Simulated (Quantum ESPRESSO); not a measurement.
# Li2O (Fm-3m): what a setting does to the phonons, part 3 of 9

Aim: how the phonons of Li2O (Fm-3m) move with one setting, and at what cost.

Quantum ESPRESSO 7.5; DFT LDA, scalar-relativistic, plane waves, PseudoDojo norm-conserving pseudopotentials.

So far. Step 6 (Modes with the sum rule): The rule moves no optical mode by more than 0.1 cm⁻¹. Step 7 (The LO-TO splitting (1 0 0)): The field moves one mode, from 481 to 742 cm⁻¹; the others stay. The relaxed cell has a = 4.491 Å (conventional setting).

### 9. Zone-centre response, cutoff 29 Ry

It starts from a fresh copy of the ground state of step 8.

File ph.in:

```
phonons
&inputph
   prefix = 'x'
   outdir = './tmp'
   fildyn = 's.dyn'
   tr2_ph = 1.0d-18
   epsil = .true.
/
0.000000000000 0.000000000000 0.000000000000
```

Launch:

```sh
$ OMP_NUM_THREADS=1 mpirun -n 4 ph.x -nk 4 -in ph.in > ph.out
```

The program printed:

```text
[banners, grids, parts of the stress and lines that vanish by symmetry left out]
[banner, memory and clock lines left out]
Program PHONON v.7.5

[...]
Exchange-correlation= PW
                           (   1   4   0   0   0   0   0)
[...]
kinetic-energy cut-off    =      29.0000  Ry
     charge density cut-off    =     116.0000  Ry
     convergence threshold     =      1.0E-18
[...]
Exchange-correlation= PW
                           (   1   4   0   0   0   0   0)
[...]
q = (   0.0000000   0.0000000   0.0000000 )
     49 Sym.Ops. (with q -> -q+G )
     G cutoff =  105.8158  (   3215 G-vectors)     FFT grid: ( 24, 24, 24)
     number of k points=    72
[...]
Mode symmetry, O_h (m-3m)  point group:
[...]
Dielectric constant
[...]
End of electric fields calculation
          Dielectric constant in cartesian axis
          (       3.062489250      -0.000000000      -0.000000000 )
[...]
Effective charges Sum: Mean:        0.22393
[...]
Effective charges (d Force / dE) in cartesian axis with asr applied:
           atom    1  Li    Mean Z*:        0.84697
[...]
atom    2  Li    Mean Z*:        0.84697
[...]
atom    3  O     Mean Z*:       -1.69395
[...]
q = (    0.000000000   0.000000000   0.000000000 )
[...]
freq (    1) =      -0.651049 [THz] =     -21.716647 [cm-1]
     freq (    2) =      -0.651049 [THz] =     -21.716647 [cm-1]
     freq (    3) =      -0.651049 [THz] =     -21.716647 [cm-1]
     freq (    4) =      19.732711 [THz] =     658.212404 [cm-1]
     freq (    5) =      19.732711 [THz] =     658.212404 [cm-1]
     freq (    6) =      19.732711 [THz] =     658.212404 [cm-1]
     freq (    7) =      19.925266 [THz] =     664.635334 [cm-1]
     freq (    8) =      19.925266 [THz] =     664.635334 [cm-1]
     freq (    9) =      19.925266 [THz] =     664.635334 [cm-1]
[...]
Mode symmetry, O_h (m-3m)  point group:
     freq (   1-   3) =        -21.7  [cm-1]   --> T_1u G_15  G_4- I
     freq (   4-   6) =        658.2  [cm-1]   --> T_2g G_25' G_5+ R
     freq (   7-   9) =        664.6  [cm-1]   --> T_1u G_15  G_4- I
```

Run time: 24 s. Hardware: 4 MPI ranks of Intel Xeon at 2.70GHz, shared host.

### 10. Self-consistent run for the response, cutoff 42 Ry

File scf.in:

```
&control
   calculation = 'scf'
   prefix = 'x'
   outdir = './tmp'
   pseudo_dir = './pseudo'
   tprnfor = .true.
   tstress = .true.
/
&system
   ibrav = 0
   nat = 3
   ntyp = 2
   ecutwfc = 42.0
   occupations = 'fixed'
   nbnd = 8
/
&electrons
   conv_thr = 1.0d-12
   mixing_beta = 0.7
   electron_maxstep = 100
/
ATOMIC_SPECIES
 Li      6.9400  Li.upf
 O      15.9990  O.upf
CELL_PARAMETERS angstrom
    -2.245495710    0.000000000    2.245495710
     0.000000000    2.245495710    2.245495710
    -2.245495710    2.245495710    0.000000000
ATOMIC_POSITIONS crystal
 Li     0.750000000   0.750000000   0.750000000
 Li     0.250000000   0.250000000   0.250000000
 O      0.000000000   0.000000000   0.000000000
K_POINTS automatic
 12 12 12 0 0 0
```

Launch:

```sh
$ OMP_NUM_THREADS=1 mpirun -n 4 pw.x -nk 4 -in scf.in > scf.out
```

The program printed:

```text
[banners, grids, parts of the stress and lines that vanish by symmetry left out]
[banner, memory and clock lines left out]
Program PWSCF v.7.5

[...]
kinetic-energy cutoff     =      42.0000  Ry
     charge density cutoff     =     168.0000  Ry
     scf convergence threshold =      1.0E-12
[...]
Exchange-correlation= SLA  PW   NOGX NOGC
                           (   1   4   0   0   0   0   0)
[...]
48 Sym. Ops., with inversion, found
[...]
number of k points=    72
[...]
End of self-consistent calculation
[...]
highest occupied, lowest unoccupied level (ev):     3.0313    8.0043
!    total energy              =     -61.51446381 Ry
[...]
convergence has been achieved in  10 iterations
[...]
atom    1 type  1   force =    -0.00000000   -0.00000000    0.00000000
     atom    2 type  1   force =     0.00000000    0.00000000    0.00000000
     atom    3 type  2   force =    -0.00000000   -0.00000000   -0.00000000
     Total force =     0.000000     Total SCF correction =     0.000000
[...]
total   stress  (Ry/bohr**3)                   (kbar)     P=     -913.49
[...]
XML data file, charge density, pseudopotentials, collected wavefunctions
```

It took 3 s on 4 MPI ranks.

### 11. Zone-centre response, cutoff 42 Ry

It starts from a fresh copy of the ground state of step 10.

ph.in is that of step 9.

Launch:

```sh
$ OMP_NUM_THREADS=1 mpirun -n 4 ph.x -nk 4 -in ph.in > ph.out
```

The program printed:

```text
[banners, grids, parts of the stress and lines that vanish by symmetry left out]
[banner, memory and clock lines left out]
Program PHONON v.7.5

[...]
Exchange-correlation= PW
                           (   1   4   0   0   0   0   0)
[...]
kinetic-energy cut-off    =      42.0000  Ry
     charge density cut-off    =     168.0000  Ry
     convergence threshold     =      1.0E-18
[...]
Exchange-correlation= PW
                           (   1   4   0   0   0   0   0)
[...]
q = (   0.0000000   0.0000000   0.0000000 )
     49 Sym.Ops. (with q -> -q+G )
     G cutoff =  153.2504  (   5601 G-vectors)     FFT grid: ( 25, 25, 25)
     number of k points=    72
[...]
Mode symmetry, O_h (m-3m)  point group:
[...]
Dielectric constant
[...]
End of electric fields calculation
          Dielectric constant in cartesian axis
          (       2.935102539       0.000000000       0.000000000 )
[...]
Effective charges Sum: Mean:        0.04177
[...]
Effective charges (d Force / dE) in cartesian axis with asr applied:
           atom    1  Li    Mean Z*:        0.88574
[...]
atom    2  Li    Mean Z*:        0.88574
[...]
atom    3  O     Mean Z*:       -1.77147
[...]
q = (    0.000000000   0.000000000   0.000000000 )
[...]
freq (    1) =       0.587748 [THz] =      19.605163 [cm-1]
     freq (    2) =       0.587748 [THz] =      19.605163 [cm-1]
     freq (    3) =       0.587748 [THz] =      19.605163 [cm-1]
     freq (    4) =      12.508921 [THz] =     417.252702 [cm-1]
     freq (    5) =      12.508921 [THz] =     417.252702 [cm-1]
     freq (    6) =      12.508921 [THz] =     417.252702 [cm-1]
     freq (    7) =      16.162123 [THz] =     539.110406 [cm-1]
     freq (    8) =      16.162123 [THz] =     539.110406 [cm-1]
     freq (    9) =      16.162123 [THz] =     539.110406 [cm-1]
[...]
Mode symmetry, O_h (m-3m)  point group:
     freq (   1-   3) =         19.6  [cm-1]   --> T_1u G_15  G_4- I
     freq (   4-   6) =        417.3  [cm-1]   --> T_1u G_15  G_4- I
     freq (   7-   9) =        539.1  [cm-1]   --> T_2g G_25' G_5+ R
```

The job ended after 25 s (4 MPI ranks).

### 12. Self-consistent run for the response, cutoff 55 Ry

scf.in: that of step 10 with these lines changed.

```diff
@@ -12,3 +12,3 @@
    ntyp = 2
-   ecutwfc = 42.0
+   ecutwfc = 55.0
    occupations = 'fixed'
```

Launch:

```sh
$ OMP_NUM_THREADS=1 mpirun -n 4 pw.x -nk 4 -in scf.in > scf.out
```

The program printed:

```text
[banners, grids, parts of the stress and lines that vanish by symmetry left out]
[banner, memory and clock lines left out]
Program PWSCF v.7.5

[...]
kinetic-energy cutoff     =      55.0000  Ry
     charge density cutoff     =     220.0000  Ry
     scf convergence threshold =      1.0E-12
[...]
Exchange-correlation= SLA  PW   NOGX NOGC
                           (   1   4   0   0   0   0   0)
[...]
48 Sym. Ops., with inversion, found
[...]
number of k points=    72
[...]
End of self-consistent calculation
[...]
highest occupied, lowest unoccupied level (ev):     3.0187    8.0036
!    total energy              =     -61.72477270 Ry
[...]
convergence has been achieved in  11 iterations
[...]
atom    1 type  1   force =     0.00000000    0.00000000   -0.00000000
     atom    2 type  1   force =    -0.00000000   -0.00000000    0.00000000
     atom    3 type  2   force =    -0.00000000    0.00000000   -0.00000000
     Total force =     0.000000     Total SCF correction =     0.000000
[...]
total   stress  (Ry/bohr**3)                   (kbar)     P=     -185.29
[...]
XML data file, charge density, pseudopotentials, collected wavefunctions
```

Wall time 3.6 s (4 MPI ranks); 13 s of CPU time.

### 13. Zone-centre response, cutoff 55 Ry

It starts from a fresh copy of the ground state of step 12.

ph.in is that of step 11.

Launch:

```sh
$ OMP_NUM_THREADS=1 mpirun -n 4 ph.x -nk 4 -in ph.in > ph.out
```

The program printed:

```text
[banners, grids, parts of the stress and lines that vanish by symmetry left out]
[banner, memory and clock lines left out]
Program PHONON v.7.5

[...]
Exchange-correlation= PW
                           (   1   4   0   0   0   0   0)
[...]
kinetic-energy cut-off    =      55.0000  Ry
     charge density cut-off    =     220.0000  Ry
     convergence threshold     =      1.0E-18
[...]
Exchange-correlation= PW
                           (   1   4   0   0   0   0   0)
[...]
q = (   0.0000000   0.0000000   0.0000000 )
     49 Sym.Ops. (with q -> -q+G )
     G cutoff =  200.6851  (   8393 G-vectors)     FFT grid: ( 30, 30, 30)
     number of k points=    72
[...]
Mode symmetry, O_h (m-3m)  point group:
[...]
Dielectric constant
[...]
End of electric fields calculation
          Dielectric constant in cartesian axis
          (       2.902610430      -0.000000000      -0.000000000 )
[...]
Effective charges Sum: Mean:        0.00628
[...]
Effective charges (d Force / dE) in cartesian axis with asr applied:
           atom    1  Li    Mean Z*:        0.89058
[...]
atom    2  Li    Mean Z*:        0.89058
[...]
atom    3  O     Mean Z*:       -1.78117
[...]
q = (    0.000000000   0.000000000   0.000000000 )
[...]
freq (    1) =      -0.199376 [THz] =      -6.650472 [cm-1]
     freq (    2) =      -0.199376 [THz] =      -6.650472 [cm-1]
     freq (    3) =      -0.199376 [THz] =      -6.650472 [cm-1]
     freq (    4) =      14.807582 [THz] =     493.927784 [cm-1]
     freq (    5) =      14.807582 [THz] =     493.927784 [cm-1]
     freq (    6) =      14.807582 [THz] =     493.927784 [cm-1]
     freq (    7) =      17.028534 [THz] =     568.010751 [cm-1]
     freq (    8) =      17.028534 [THz] =     568.010751 [cm-1]
     freq (    9) =      17.028534 [THz] =     568.010751 [cm-1]
[...]
Mode symmetry, O_h (m-3m)  point group:
     freq (   1-   3) =         -6.7  [cm-1]   --> T_1u G_15  G_4- I
     freq (   4-   6) =        493.9  [cm-1]   --> T_1u G_15  G_4- I
     freq (   7-   9) =        568.0  [cm-1]   --> T_2g G_25' G_5+ R
```

Wall time 47 s (4 MPI ranks); 3.1 min of CPU time.

### 14. Ground state, cutoff 67 Ry

scf.in: that of step 12 with these lines changed.

```diff
@@ -12,3 +12,3 @@
    ntyp = 2
-   ecutwfc = 55.0
+   ecutwfc = 67.0
    occupations = 'fixed'
```

Launch:

```sh
$ OMP_NUM_THREADS=1 mpirun -n 4 pw.x -nk 4 -in scf.in > scf.out
```

The program printed:

```text
[banners, grids, parts of the stress and lines that vanish by symmetry left out]
[banner, memory and clock lines left out]
Program PWSCF v.7.5

[...]
kinetic-energy cutoff     =      67.0000  Ry
     charge density cutoff     =     268.0000  Ry
     scf convergence threshold =      1.0E-12
[...]
Exchange-correlation= SLA  PW   NOGX NOGC
                           (   1   4   0   0   0   0   0)
[...]
48 Sym. Ops., with inversion, found
[...]
number of k points=    72
[...]
End of self-consistent calculation
[...]
highest occupied, lowest unoccupied level (ev):     3.0191    8.0039
!    total energy              =     -61.75146290 Ry
[...]
convergence has been achieved in  11 iterations
[...]
atom    1 type  1   force =     0.00000000    0.00000000   -0.00000000
     atom    2 type  1   force =     0.00000000    0.00000000    0.00000000
     atom    3 type  2   force =     0.00000000    0.00000000    0.00000000
     Total force =     0.000000     Total SCF correction =     0.000000
[...]
total   stress  (Ry/bohr**3)                   (kbar)     P=      -25.89
[...]
XML data file, charge density, pseudopotentials, collected wavefunctions
```

It took 4.5 s on 4 MPI ranks.

### 15. Zone-centre response, cutoff 67 Ry

It starts from a fresh copy of the ground state of step 14.

ph.in is that of step 13.

Launch:

```sh
$ OMP_NUM_THREADS=1 mpirun -n 4 ph.x -nk 4 -in ph.in > ph.out
```

The program printed:

```text
[banners, grids, parts of the stress and lines that vanish by symmetry left out]
[banner, memory and clock lines left out]
Program PHONON v.7.5

[...]
Exchange-correlation= PW
                           (   1   4   0   0   0   0   0)
[...]
kinetic-energy cut-off    =      67.0000  Ry
     charge density cut-off    =     268.0000  Ry
     convergence threshold     =      1.0E-18
[...]
Exchange-correlation= PW
                           (   1   4   0   0   0   0   0)
[...]
q = (   0.0000000   0.0000000   0.0000000 )
     49 Sym.Ops. (with q -> -q+G )
     G cutoff =  244.4709  (  11311 G-vectors)     FFT grid: ( 32, 32, 32)
     number of k points=    72
[...]
Mode symmetry, O_h (m-3m)  point group:
[...]
Dielectric constant
[...]
End of electric fields calculation
          Dielectric constant in cartesian axis
          (       2.897767378       0.000000000      -0.000000000 )
[...]
Effective charges Sum: Mean:        0.00034
[...]
Effective charges (d Force / dE) in cartesian axis with asr applied:
           atom    1  Li    Mean Z*:        0.88924
[...]
atom    2  Li    Mean Z*:        0.88924
[...]
atom    3  O     Mean Z*:       -1.77848
[...]
q = (    0.000000000   0.000000000   0.000000000 )
[...]
freq (    1) =      -0.056815 [THz] =      -1.895155 [cm-1]
     freq (    2) =      -0.056815 [THz] =      -1.895155 [cm-1]
     freq (    3) =      -0.056815 [THz] =      -1.895155 [cm-1]
     freq (    4) =      14.366477 [THz] =     479.214074 [cm-1]
     freq (    5) =      14.366477 [THz] =     479.214074 [cm-1]
     freq (    6) =      14.366477 [THz] =     479.214074 [cm-1]
     freq (    7) =      16.850070 [THz] =     562.057835 [cm-1]
     freq (    8) =      16.850070 [THz] =     562.057835 [cm-1]
     freq (    9) =      16.850070 [THz] =     562.057835 [cm-1]
[...]
Mode symmetry, O_h (m-3m)  point group:
     freq (   1-   3) =         -1.9  [cm-1]   --> T_1u G_15  G_4- I
     freq (   4-   6) =        479.2  [cm-1]   --> T_1u G_15  G_4- I
     freq (   7-   9) =        562.1  [cm-1]   --> T_2g G_25' G_5+ R
```

Wall time 55 s (4 MPI ranks).

The highest optical mode without the LO-TO term lies at 562.1 cm⁻¹, -6.0 from the run before, and the lowest at 479.2 cm⁻¹.

### 16. Zone-centre response, cutoff 84 Ry

It starts from a fresh copy of the ground state of step 4.

ph.in is that of step 15.

The program printed:

```text
[banners, grids, parts of the stress and lines that vanish by symmetry left out]
[banner, memory and clock lines left out]
Program PHONON v.7.5

[...]
Exchange-correlation= PW
                           (   1   4   0   0   0   0   0)
[...]
kinetic-energy cut-off    =      84.0000  Ry
     charge density cut-off    =     336.0000  Ry
     convergence threshold     =      1.0E-18
[...]
Exchange-correlation= PW
                           (   1   4   0   0   0   0   0)
[...]
q = (   0.0000000   0.0000000   0.0000000 )
     49 Sym.Ops. (with q -> -q+G )
     G cutoff =  306.5009  (  16049 G-vectors)     FFT grid: ( 36, 36, 36)
     number of k points=    72
[...]
Mode symmetry, O_h (m-3m)  point group:
[...]
Dielectric constant
[...]
End of electric fields calculation
          Dielectric constant in cartesian axis
          (       2.897449219       0.000000000      -0.000000000 )
[...]
Effective charges Sum: Mean:        0.00007
[...]
Effective charges (d Force / dE) in cartesian axis with asr applied:
           atom    1  Li    Mean Z*:        0.88894
[...]
atom    2  Li    Mean Z*:        0.88894
[...]
atom    3  O     Mean Z*:       -1.77788
[...]
q = (    0.000000000   0.000000000   0.000000000 )
[...]
freq (    1) =       0.074879 [THz] =       2.497681 [cm-1]
     freq (    2) =       0.074879 [THz] =       2.497681 [cm-1]
     freq (    3) =       0.074879 [THz] =       2.497681 [cm-1]
     freq (    4) =      14.423261 [THz] =     481.108212 [cm-1]
     freq (    5) =      14.423261 [THz] =     481.108212 [cm-1]
     freq (    6) =      14.423261 [THz] =     481.108212 [cm-1]
     freq (    7) =      16.873934 [THz] =     562.853848 [cm-1]
     freq (    8) =      16.873934 [THz] =     562.853848 [cm-1]
     freq (    9) =      16.873934 [THz] =     562.853848 [cm-1]
[...]
Mode symmetry, O_h (m-3m)  point group:
     freq (   1-   3) =          2.5  [cm-1]   --> T_1u G_15  G_4- I
     freq (   4-   6) =        481.1  [cm-1]   --> T_1u G_15  G_4- I
     freq (   7-   9) =        562.9  [cm-1]   --> T_2g G_25' G_5+ R
```

It took 82 s on 4 MPI ranks; 5.4 min of CPU time.

The highest optical mode without the LO-TO term lies at 562.9 cm⁻¹, +0.8 from the run before, and the lowest at 481.1 cm⁻¹.

### 17. Ground state, cutoff 105 Ry

scf.in: that of step 14 with these lines changed.

```diff
@@ -12,3 +12,3 @@
    ntyp = 2
-   ecutwfc = 67.0
+   ecutwfc = 105.0
    occupations = 'fixed'
```

Launch:

```sh
$ OMP_NUM_THREADS=1 mpirun -n 4 pw.x -nk 4 -in scf.in > scf.out
```

The program printed:

```text
[banners, grids, parts of the stress and lines that vanish by symmetry left out]
[banner, memory and clock lines left out]
Program PWSCF v.7.5

[...]
kinetic-energy cutoff     =     105.0000  Ry
     charge density cutoff     =     420.0000  Ry
     scf convergence threshold =      1.0E-12
[...]
Exchange-correlation= SLA  PW   NOGX NOGC
                           (   1   4   0   0   0   0   0)
[...]
48 Sym. Ops., with inversion, found
[...]
number of k points=    72
[...]
End of self-consistent calculation
[...]
highest occupied, lowest unoccupied level (ev):     3.0200    8.0040
!    total energy              =     -61.75408470 Ry
[...]
convergence has been achieved in  11 iterations
[...]
atom    1 type  1   force =     0.00000000   -0.00000000    0.00000000
     atom    2 type  1   force =    -0.00000000    0.00000000   -0.00000000
     atom    3 type  2   force =     0.00000000   -0.00000000    0.00000000
     Total force =     0.000000     Total SCF correction =     0.000000
[...]
total   stress  (Ry/bohr**3)                   (kbar)     P=        0.06
[...]
XML data file, charge density, pseudopotentials, collected wavefunctions
```

Elapsed: 10 s, on 4 MPI ranks.

### 18. Linear response at Γ, cutoff 105 Ry

It starts from a fresh copy of the ground state of step 17.

ph.in is that of step 16.

Launch:

```sh
$ OMP_NUM_THREADS=1 mpirun -n 4 ph.x -nk 4 -in ph.in > ph.out
```

The program printed:

```text
[banners, grids, parts of the stress and lines that vanish by symmetry left out]
[banner, memory and clock lines left out]
Program PHONON v.7.5

[...]
Exchange-correlation= PW
                           (   1   4   0   0   0   0   0)
[...]
kinetic-energy cut-off    =     105.0000  Ry
     charge density cut-off    =     420.0000  Ry
     convergence threshold     =      1.0E-18
[...]
Exchange-correlation= PW
                           (   1   4   0   0   0   0   0)
[...]
q = (   0.0000000   0.0000000   0.0000000 )
     49 Sym.Ops. (with q -> -q+G )
     G cutoff =  383.1261  (  22219 G-vectors)     FFT grid: ( 40, 40, 40)
     number of k points=    72
[...]
Mode symmetry, O_h (m-3m)  point group:
[...]
Dielectric constant
[...]
End of electric fields calculation
          Dielectric constant in cartesian axis
          (       2.897454349      -0.000000000      -0.000000000 )
[...]
Effective charges Sum: Mean:        0.00014
[...]
Effective charges (d Force / dE) in cartesian axis with asr applied:
           atom    1  Li    Mean Z*:        0.88892
[...]
atom    2  Li    Mean Z*:        0.88892
[...]
atom    3  O     Mean Z*:       -1.77785
[...]
q = (    0.000000000   0.000000000   0.000000000 )
[...]
freq (    1) =       0.093453 [THz] =       3.117256 [cm-1]
     freq (    2) =       0.093453 [THz] =       3.117256 [cm-1]
     freq (    3) =       0.093453 [THz] =       3.117256 [cm-1]
     freq (    4) =      14.423868 [THz] =     481.128459 [cm-1]
     freq (    5) =      14.423868 [THz] =     481.128459 [cm-1]
     freq (    6) =      14.423868 [THz] =     481.128459 [cm-1]
     freq (    7) =      16.874024 [THz] =     562.856855 [cm-1]
     freq (    8) =      16.874024 [THz] =     562.856855 [cm-1]
     freq (    9) =      16.874024 [THz] =     562.856855 [cm-1]
[...]
Mode symmetry, O_h (m-3m)  point group:
     freq (   1-   3) =          3.1  [cm-1]   --> T_1u G_15  G_4- I
     freq (   4-   6) =        481.1  [cm-1]   --> T_1u G_15  G_4- I
     freq (   7-   9) =        562.9  [cm-1]   --> T_2g G_25' G_5+ R
```

It took 2.1 min on 4 MPI ranks.

The highest optical mode without the LO-TO term lies at 562.9 cm⁻¹, +0.0 from the run before, and the lowest at 481.1 cm⁻¹.

[end of part 3 of 9]

[Host names and launcher messages were left out of these logs when they were recorded.]

[Logs are printed without paths, hosts, clocks, repeated set-up lines and the standing remarks that a program may print on its own settings, such as how far it seeks lower states.]

[Hosts, paths, dates, database ids (printed as entryN), source tags and the programs' standing remarks are cut or masked in the printed files.]
